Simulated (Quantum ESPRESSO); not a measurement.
## Magnetic state of MnAs from several starts

Aim: find out which collinear order of MnAs costs least.

Method: PBE; plane waves with GBRV 1.5 PBE potentials, no spin-orbit coupling, in Quantum ESPRESSO 7.5.

The database entry behind the starting cell differs from later determinations by our own check (0.1 to 0.3 % short, probably kX units), so it need not match the best structure at ambient conditions.

## Step 1: The starting structure

The structure is hexagonal, space group P6_3/mmc (No. 194). Conventional cell: a = 3.710 Å, b = 3.710 Å, c = 5.691 Å, α = 90.00°, β = 90.00°, γ = 120.00°. Nearest to Mn lie 6 As at 2.57 Å and 2 Mn at 2.85 Å. As has 6 Mn at 2.57 Å nearest. Farther neighbours are not listed.

The cell comes from the Crystallography Open Database.

## Step 2: Run 1 (ferro ++)

The signs are those of the starting moments on the seeded atoms, the atoms that are given a moment.

File pw.in:

```
&CONTROL
  calculation = 'scf'
  prefix = 'pwscf'
  outdir = './tmp'
  pseudo_dir = './pseudo'
  disk_io = 'nowf'
/
&SYSTEM
  ibrav = 0
  celldm(1) = 8
  nat = 4
  ntyp = 2
  ecutwfc = 40
  ecutrho = 280
  nbnd = 32
  occupations = 'smearing'
  smearing = 'fd'
  degauss = 0.00367493
  nspin = 2
  starting_magnetization(1) = 0.2333
  starting_magnetization(2) = 0
/
&ELECTRONS
  conv_thr = 8d-09
  electron_maxstep = 150
  mixing_beta = 0.3
/
ATOMIC_SPECIES
Mn     54.9380 mn_pbe_v1.5.uspp.F.UPF
As     74.9216 as_pbe_v1.uspp.F.UPF
CELL_PARAMETERS alat
   0.8763604902952    0.0000000000000    0.0000000000000
  -0.4381802451476    0.7589504474591    0.0000000000000
   0.0000000000000    0.0000000000000    1.3443039219057
ATOMIC_POSITIONS crystal
Mn      0.0000000000    0.0000000000    0.0000000000
Mn      0.0000000000    0.0000000000    0.5000000000
As      0.3333333333    0.6666666667    0.2500000000
As      0.6666666667    0.3333333333    0.7500000000
K_POINTS automatic
8 8 8 0 0 0
```

The run is started by

```
$ OMP_NUM_THREADS=1 mpirun -n 2 pw.x -nk 2 -in pw.in > pw.out
```

The program printed:

```text
Program PWSCF v.7.5 starts

     Message from routine setup:
     using ibrav=0 with symmetry is DISCOURAGED, use correct ibrav instead

     K-points division:     npool     =       2
     Subspace diagonalization in iterative solution of the eigenvalue problem:

     G-vector sticks info
     --------------------
     sticks:   dense  smooth     PW     G-vecs:    dense   smooth      PW
     Sum         955     547    163                36183    15685    2621

     Using Slab Decomposition

     bravais-lattice index     =            0
     lattice parameter (alat)  =       8.0000  a.u.
     unit-cell volume          =     457.7872 (a.u.)^3
     number of atoms/cell      =            4
     number of atomic types    =            2
     number of electrons       =        40.00
     number of Kohn-Sham states=           32
     kinetic-energy cutoff     =      40.0000  Ry
     charge density cutoff     =     280.0000  Ry
     scf convergence threshold =      8.0E-09
     mixing beta               =       0.3000
     number of iterations used =            8  plain     mixing
     Exchange-correlation= SLA  PW   PBE  PBE
                           (   1   4   3   4   0   0   0)

     celldm(1)=   8.000000  celldm(2)=   0.000000  celldm(3)=   0.000000
     celldm(4)=   0.000000  celldm(5)=   0.000000  celldm(6)=   0.000000

     crystal axes: (cart. coord. in units of alat)
               a(1) = (   0.876360   0.000000   0.000000 )
               a(2) = (  -0.438180   0.758950   0.000000 )
               a(3) = (   0.000000   0.000000   1.344304 )

     reciprocal axes: (cart. coord. in units 2 pi/alat)
               b(1) = (  1.141083  0.658805 -0.000000 )
               b(2) = (  0.000000  1.317609  0.000000 )
               b(3) = (  0.000000 -0.000000  0.743879 )

     PseudoPot. # 1 for Mn read from file:
     mn_pbe_v1.5.uspp.F.UPF
     Pseudo is Ultrasoft + core correction, Zval = 15.0
     Generated by new atomic code, or converted to UPF format
     Using radial grid of  859 points,  6 beta functions with:
                l(1) =   0
                l(2) =   0
                l(3) =   1
                l(4) =   1
                l(5) =   2
                l(6) =   2
     Q(r) pseudized with  8 coefficients,  rinner =    0.950   0.950   0.950
                                                       0.950   0.950

     PseudoPot. # 2 for As read from file:
     as_pbe_v1.uspp.F.UPF
     Pseudo is Ultrasoft + core correction, Zval =  5.0
     Generated by new atomic code, or converted to UPF format
     Using radial grid of  875 points,  6 beta functions with:
                l(1) =   0
                l(2) =   0
                l(3) =   1
                l(4) =   1
                l(5) =   2
                l(6) =   2
     Q(r) pseudized with  8 coefficients,  rinner =    1.300   1.300   1.300
                                                       1.300   1.300

     atomic species   valence    mass     pseudopotential
     Mn               15.00    54.93800     Mn( 1.00)
     As                5.00    74.92160     As( 1.00)

     Starting magnetic structure
     atomic species   magnetization
     Mn              0.233
     As              0.000

     24 Sym. Ops., with inversion, found (12 have fractional translation)

   Cartesian axes

     site n.     atom                  positions (alat units)
         1        Mn     tau(   1) = (   0.0000000   0.0000000   0.0000000  )
         2        Mn     tau(   2) = (   0.0000000   0.0000000   0.6721520  )
         3        As     tau(   3) = (  -0.0000000   0.5059670   0.3360760  )
         4        As     tau(   4) = (   0.4381802   0.2529835   1.0082279  )

     number of k points=    50  Fermi-Dirac smearing, width (Ry)=  0.0037
                       cart. coord. in units 2pi/alat
        k(    1) = (   0.0000000   0.0000000   0.0000000), wk =   0.0019531
        k(    2) = (   0.0000000   0.0000000   0.0929849), wk =   0.0039062
        k(    3) = (   0.0000000   0.0000000   0.1859699), wk =   0.0039062
        k(    4) = (   0.0000000   0.0000000   0.2789548), wk =   0.0039062
        k(    5) = (   0.0000000   0.0000000  -0.3719397), wk =   0.0019531
        [... 45 further k-points ...]

     Dense  grid:    36183 G-vectors     FFT dimensions: (  40,  40,  60)

     Smooth grid:    15685 G-vectors     FFT dimensions: (  30,  30,  48)

     Check: negative core charge=   -0.000025
     Generating pointlists ...
     new r_m :   0.2506 (alat units)  2.0045 (a.u.) for type    1
     new r_m :   0.2506 (alat units)  2.0045 (a.u.) for type    2

     Initial potential from superposition of free atoms

     starting charge      38.9993, renormalised to      40.0000
     Starting wfcs are   34 randomized atomic wfcs

     Self-consistent Calculation

     iteration #  1     ecut=    40.00 Ry     beta= 0.30
     Davidson diagonalization with overlap
     ethr =  1.00E-02,  avg # of iterations =  4.2

     total energy              =    -502.20156400 Ry
     estimated scf accuracy    <       2.74687217 Ry

     total magnetization       =     6.00 Bohr mag/cell
     absolute magnetization    =     6.24 Bohr mag/cell

     iteration #  2     ecut=    40.00 Ry     beta= 0.30
     Davidson diagonalization with overlap
     ethr =  6.87E-03,  avg # of iterations =  2.1

     total energy              =    -502.70794503 Ry
     estimated scf accuracy    <       2.23561047 Ry

     total magnetization       =     5.01 Bohr mag/cell
     absolute magnetization    =     5.72 Bohr mag/cell

     iteration #  3     ecut=    40.00 Ry     beta= 0.30
     Davidson diagonalization with overlap
     ethr =  5.59E-03,  avg # of iterations =  1.2

     total energy              =    -503.01289131 Ry
     estimated scf accuracy    <       0.04206630 Ry

     total magnetization       =     6.16 Bohr mag/cell
     absolute magnetization    =     6.75 Bohr mag/cell

     [... further iterations left out ...]

     iteration # 10     ecut=    40.00 Ry     beta= 0.30
     Davidson diagonalization with overlap
     ethr =  2.44E-08,  avg # of iterations =  3.3

     total energy              =    -503.02550351 Ry
     estimated scf accuracy    <       0.00000139 Ry

     total magnetization       =     6.27 Bohr mag/cell
     absolute magnetization    =     7.07 Bohr mag/cell

     iteration # 11     ecut=    40.00 Ry     beta= 0.30
     Davidson diagonalization with overlap
     ethr =  3.47E-09,  avg # of iterations =  4.6

     total energy              =    -503.02550473 Ry
     estimated scf accuracy    <       0.00000018 Ry

     total magnetization       =     6.28 Bohr mag/cell
     absolute magnetization    =     7.07 Bohr mag/cell

     iteration # 12     ecut=    40.00 Ry     beta= 0.30
     Davidson diagonalization with overlap
     ethr =  4.47E-10,  avg # of iterations =  2.7

     total energy              =    -503.02550480 Ry
     estimated scf accuracy    <          8.0E-09 Ry

     total magnetization       =     6.28 Bohr mag/cell
     absolute magnetization    =     7.07 Bohr mag/cell

     iteration # 13     ecut=    40.00 Ry     beta= 0.30
     Davidson diagonalization with overlap
     ethr =  2.01E-11,  avg # of iterations =  4.6

     Magnetic moment per site  (integrated on atomic sphere of radius R)
     atom   1 (R=0.251)  charge= 13.3562  magn=  3.1675
     atom   2 (R=0.251)  charge= 13.3562  magn=  3.1675
     atom   3 (R=0.251)  charge=  2.9982  magn= -0.1307
     atom   4 (R=0.251)  charge=  2.9982  magn= -0.1307

     End of self-consistent calculation

     Number of k-points >= 100: set verbosity='high' to print the bands.

     the Fermi energy is    11.2767 ev

!    total energy              =    -503.02550484 Ry
     estimated scf accuracy    <          6.6E-10 Ry
     smearing contrib. (-TS)   =      -0.00168931 Ry
     internal energy E=F+TS    =    -503.02381552 Ry

     The total energy is F=E-TS. E is the sum of the following terms:
     one-electron contribution =    -273.69763778 Ry
     hartree contribution      =     152.63856743 Ry
     xc contribution           =    -116.47938316 Ry
     ewald contribution        =    -265.48536201 Ry

     total magnetization       =     6.28 Bohr mag/cell
     absolute magnetization    =     7.07 Bohr mag/cell

     convergence has been achieved in  13 iterations

=------------------------------------------------------------------------------=
   JOB DONE.
=------------------------------------------------------------------------------=
```

Elapsed: 2.2 min, on 2 MPI ranks of Arm Neoverse N1, shared host; peak memory 0.34 GiB.

Spin moment in the atom's sphere by atom:

```tsv
atom	spin moment in the atom's sphere (μB)
Mn1	3.17
Mn2	3.17
As3	-0.13
As4	-0.13
```

Read from the output:

| Item | Value |
| --- | --- |
| smearing term TS | 0.02298 eV |
| magnetization | 6.278 μB |
| absolute magnetization | 7.073 μB |
| final state | ferromagnetic |

## Step 3: Start 2: antiferro +−

Edit pw.in of step 2 so:

```diff
@@ -11,6 +11,6 @@
   nat = 4
-  ntyp = 2
+  ntyp = 3
   ecutwfc = 40
   ecutrho = 280
-  nbnd = 32
+  nbnd = 28
   occupations = 'smearing'
@@ -20,3 +20,4 @@
   starting_magnetization(1) = 0.2333
-  starting_magnetization(2) = 0
+  starting_magnetization(2) = -0.2333
+  starting_magnetization(3) = 0
 /
@@ -28,3 +29,4 @@
 ATOMIC_SPECIES
-Mn     54.9380 mn_pbe_v1.5.uspp.F.UPF
+Mn1    54.9380 mn_pbe_v1.5.uspp.F.UPF
+Mn2    54.9380 mn_pbe_v1.5.uspp.F.UPF
 As     74.9216 as_pbe_v1.uspp.F.UPF
@@ -35,4 +37,4 @@
 ATOMIC_POSITIONS crystal
-Mn      0.0000000000    0.0000000000    0.0000000000
-Mn      0.0000000000    0.0000000000    0.5000000000
+Mn1     0.0000000000    0.0000000000    0.0000000000
+Mn2     0.0000000000    0.0000000000    0.5000000000
 As      0.3333333333    0.6666666667    0.2500000000
```

The program printed:

```text
[banner, memory and clock lines left out]
Program PWSCF v.7.5 starts

     Message from routine setup:
     using ibrav=0 with symmetry is DISCOURAGED, use correct ibrav instead

     bravais-lattice index     =            0
     lattice parameter (alat)  =       8.0000  a.u.
     unit-cell volume          =     457.7872 (a.u.)^3
     number of atoms/cell      =            4
     number of atomic types    =            3
     number of electrons       =        40.00
     number of Kohn-Sham states=           28
     kinetic-energy cutoff     =      40.0000  Ry
     charge density cutoff     =     280.0000  Ry
     scf convergence threshold =      8.0E-09
     mixing beta               =       0.3000
     number of iterations used =            8  plain     mixing
     Exchange-correlation= SLA  PW   PBE  PBE
                           (   1   4   3   4   0   0   0)

     celldm(1)=   8.000000  celldm(2)=   0.000000  celldm(3)=   0.000000
     celldm(4)=   0.000000  celldm(5)=   0.000000  celldm(6)=   0.000000

     crystal axes: (cart. coord. in units of alat)
               a(1) = (   0.876360   0.000000   0.000000 )
               a(2) = (  -0.438180   0.758950   0.000000 )
               a(3) = (   0.000000   0.000000   1.344304 )

     reciprocal axes: (cart. coord. in units 2 pi/alat)
               b(1) = (  1.141083  0.658805 -0.000000 )
               b(2) = (  0.000000  1.317609  0.000000 )
               b(3) = (  0.000000 -0.000000  0.743879 )

     PseudoPot. # 1 for Mn read from file:
     mn_pbe_v1.5.uspp.F.UPF
     Pseudo is Ultrasoft + core correction, Zval = 15.0

     PseudoPot. # 2 for Mn read from file:
     mn_pbe_v1.5.uspp.F.UPF
     Pseudo is Ultrasoft + core correction, Zval = 15.0

     PseudoPot. # 3 for As read from file:
     as_pbe_v1.uspp.F.UPF
     Pseudo is Ultrasoft + core correction, Zval =  5.0

     atomic species   valence    mass     pseudopotential
     Mn1              15.00    54.93800     Mn( 1.00)
     Mn2              15.00    54.93800     Mn( 1.00)
     As                5.00    74.92160     As( 1.00)

     Starting magnetic structure
     atomic species   magnetization
     Mn1             0.233
     Mn2            -0.233
     As              0.000

     12 Sym. Ops., with inversion, found

   Cartesian axes

     site n.     atom                  positions (alat units)
         1        Mn1    tau(   1) = (   0.0000000   0.0000000   0.0000000  )
         2        Mn2    tau(   2) = (   0.0000000   0.0000000   0.6721520  )
         3        As     tau(   3) = (  -0.0000000   0.5059670   0.3360760  )
         4        As     tau(   4) = (   0.4381802   0.2529835   1.0082279  )

     number of k points=    65  Fermi-Dirac smearing, width (Ry)=  0.0037
                       cart. coord. in units 2pi/alat
        k(    1) = (   0.0000000   0.0000000   0.0000000), wk =   0.0019531
        k(    2) = (   0.0000000   0.0000000   0.0929849), wk =   0.0039062
        k(    3) = (   0.0000000   0.0000000   0.1859699), wk =   0.0039062
        k(    4) = (   0.0000000   0.0000000   0.2789548), wk =   0.0039062
        k(    5) = (   0.0000000   0.0000000  -0.3719397), wk =   0.0019531
        [... 60 further k-points ...]

     Dense  grid:    36183 G-vectors     FFT dimensions: (  40,  40,  60)

     Smooth grid:    15685 G-vectors     FFT dimensions: (  30,  30,  45)

     Check: negative core charge=   -0.000025
     Generating pointlists ...
     new r_m :   0.2506 (alat units)  2.0045 (a.u.) for type    1
     new r_m :   0.2506 (alat units)  2.0045 (a.u.) for type    2
     new r_m :   0.2506 (alat units)  2.0045 (a.u.) for type    3

     Initial potential from superposition of free atoms

     starting charge      38.9993, renormalised to      40.0000
     Starting wfcs are   34 randomized atomic wfcs

     Self-consistent Calculation

     iteration #  1     ecut=    40.00 Ry     beta= 0.30
     Davidson diagonalization with overlap
     ethr =  1.00E-02,  avg # of iterations =  2.7

     total energy              =    -502.29827610 Ry
     estimated scf accuracy    <       2.50946827 Ry

     total magnetization       =     0.00 Bohr mag/cell
     absolute magnetization    =     6.18 Bohr mag/cell

     iteration #  2     ecut=    40.00 Ry     beta= 0.30
     Davidson diagonalization with overlap
     ethr =  6.27E-03,  avg # of iterations =  2.3

     total energy              =    -502.76345794 Ry
     estimated scf accuracy    <       1.72357031 Ry

     total magnetization       =     0.00 Bohr mag/cell
     absolute magnetization    =     5.60 Bohr mag/cell

     [... further iterations left out ...]

     iteration # 12     ecut=    40.00 Ry     beta= 0.30
     Davidson diagonalization with overlap
     ethr =  3.40E-10,  avg # of iterations =  2.5

     total energy              =    -503.01471803 Ry
     estimated scf accuracy    <       0.00000002 Ry

     total magnetization       =     0.00 Bohr mag/cell
     absolute magnetization    =     6.63 Bohr mag/cell

     iteration # 13     ecut=    40.00 Ry     beta= 0.30
     Davidson diagonalization with overlap
     ethr =  5.06E-11,  avg # of iterations =  3.6

     Magnetic moment per site  (integrated on atomic sphere of radius R)
     atom   1 (R=0.251)  charge= 13.3601  magn=  3.0298
     atom   2 (R=0.251)  charge= 13.3602  magn= -3.0295
     atom   3 (R=0.251)  charge=  2.9911  magn= -0.0000
     atom   4 (R=0.251)  charge=  2.9911  magn= -0.0000

     End of self-consistent calculation

     Number of k-points >= 100: set verbosity='high' to print the bands.

     the Fermi energy is    11.0777 ev

!    total energy              =    -503.01471813 Ry
     estimated scf accuracy    <          7.6E-09 Ry
     smearing contrib. (-TS)   =      -0.00226006 Ry
     internal energy E=F+TS    =    -503.01245807 Ry

     The total energy is F=E-TS. E is the sum of the following terms:
     one-electron contribution =    -273.69342759 Ry
     hartree contribution      =     152.60155345 Ry
     xc contribution           =    -116.43522192 Ry
     ewald contribution        =    -265.48536201 Ry

     total magnetization       =     0.00 Bohr mag/cell
     absolute magnetization    =     6.63 Bohr mag/cell

     convergence has been achieved in  13 iterations
```

Wall time 2.4 min (2 MPI ranks); peak memory 0.36 GiB.

Spin moment in the atom's sphere by atom:

```tsv
atom	spin moment in the atom's sphere (μB)
Mn1	3.03
Mn2	-3.03
As3	0.00
As4	0.00
```

This step gave:

```
smearing term TS       : 0.03075 eV
magnetization          : 0 μB
absolute magnetization : 6.631 μB
final state            : antiferromagnetic
```

## Step 4: Run 3 (antiferro q=(0,0,1/2) +−+−)

The cell is doubled to 8 atoms to hold this order. The wavevector q is in fractions of the reciprocal vectors of the crystal's primitive cell, as the cells of these inputs are built from it; moments change sign between cells as cos(2π q·R).

Edit pw.in of step 3 so:

```diff
@@ -10,3 +10,3 @@
   celldm(1) = 8
-  nat = 4
+  nat = 8
   ntyp = 3
@@ -14,3 +14,3 @@
   ecutrho = 280
-  nbnd = 28
+  nbnd = 52
   occupations = 'smearing'
@@ -24,3 +24,3 @@
 &ELECTRONS
-  conv_thr = 8d-09
+  conv_thr = 1.6d-08
   electron_maxstep = 150
@@ -35,3 +35,3 @@
   -0.4381802451476    0.7589504474591    0.0000000000000
-   0.0000000000000    0.0000000000000    1.3443039219057
+   0.0000000000000    0.0000000000000    2.6886078438113
 ATOMIC_POSITIONS crystal
@@ -39,5 +39,9 @@
 Mn2     0.0000000000    0.0000000000    0.5000000000
-As      0.3333333333    0.6666666667    0.2500000000
-As      0.6666666667    0.3333333333    0.7500000000
+Mn1     0.0000000000    0.0000000000    0.2500000000
+Mn2     0.0000000000    0.0000000000    0.7500000000
+As      0.3333333333    0.6666666667    0.1250000000
+As      0.3333333333    0.6666666667    0.6250000000
+As      0.6666666667    0.3333333333    0.3750000000
+As      0.6666666667    0.3333333333    0.8750000000
 K_POINTS automatic
-8 8 8 0 0 0
+8 8 4 0 0 0
```

The program printed:

```text
     [... lines left out ...]
Program PWSCF v.7.5 starts
     [... lines left out ...]
     number of atoms/cell      =            8
     [... lines left out ...]
     number of electrons       =        80.00
     number of Kohn-Sham states=           52
     kinetic-energy cutoff     =      40.0000  Ry
     charge density cutoff     =     280.0000  Ry
     scf convergence threshold =      1.6E-08
     [... lines left out ...]
     12 Sym. Ops. (no inversion) found ( 6 have fractional translation)
     [... lines left out ...]
     number of k points=    30  Fermi-Dirac smearing, width (Ry)=  0.0037
     [... lines left out ...]
     iteration # 16     ecut=    40.00 Ry     beta= 0.30
     [... lines left out ...]
     Magnetic moment per site  (integrated on atomic sphere of radius R)
     atom   1 (R=0.251)  charge= 13.3568  magn=  3.0958
     atom   2 (R=0.251)  charge= 13.3568  magn= -3.0958
     atom   3 (R=0.251)  charge= 13.3568  magn=  3.0958
     atom   4 (R=0.251)  charge= 13.3568  magn= -3.0958
     atom   5 (R=0.251)  charge=  2.9886  magn= -0.1222
     atom   6 (R=0.251)  charge=  2.9886  magn=  0.1222
     atom   7 (R=0.251)  charge=  3.0019  magn=  0.0000
     atom   8 (R=0.251)  charge=  3.0019  magn=  0.0000
     [... lines left out ...]
     the Fermi energy is    11.2184 ev
!    total energy              =   -1006.04647061 Ry
     estimated scf accuracy    <          1.2E-09 Ry
     smearing contrib. (-TS)   =      -0.00269174 Ry
     [... lines left out ...]
     total magnetization       =    -0.00 Bohr mag/cell
     absolute magnetization    =    13.71 Bohr mag/cell
     convergence has been achieved in  16 iterations
```

The job ended after 6.9 min (2 MPI ranks; peak memory 0.62 GiB; 13 min of CPU time).

Spin moment in the atom's sphere by atom:

```tsv
atom	spin moment in the atom's sphere (μB)
Mn1	3.10
Mn2	-3.10
Mn3	3.10
Mn4	-3.10
As5	-0.12
As6	0.12
As7	0.00
As8	0.00
```

This step gave:

```yaml
smearing_term_ts: 0.03662 eV
magnetization: 0 μB
absolute_magnetization: 13.71 μB
final_state: antiferromagnetic
```

(Part 1 of 2 ends here.)

[Logs and program files are shortened in this print: banners, set-up blocks, solver, clock and traceback lines can be left out without a mark of their own.]

[Logs are printed without paths, hosts, clocks, repeated set-up lines and the standing remarks that a program may print on its own settings, such as how far it seeks lower states.]

[Hosts, paths, dates, database ids (printed as entryN), source tags and the programs' standing remarks are cut or masked in the printed files.]

[Where a cell is said to come from a database of computed structures, the database is the Materials Project.]
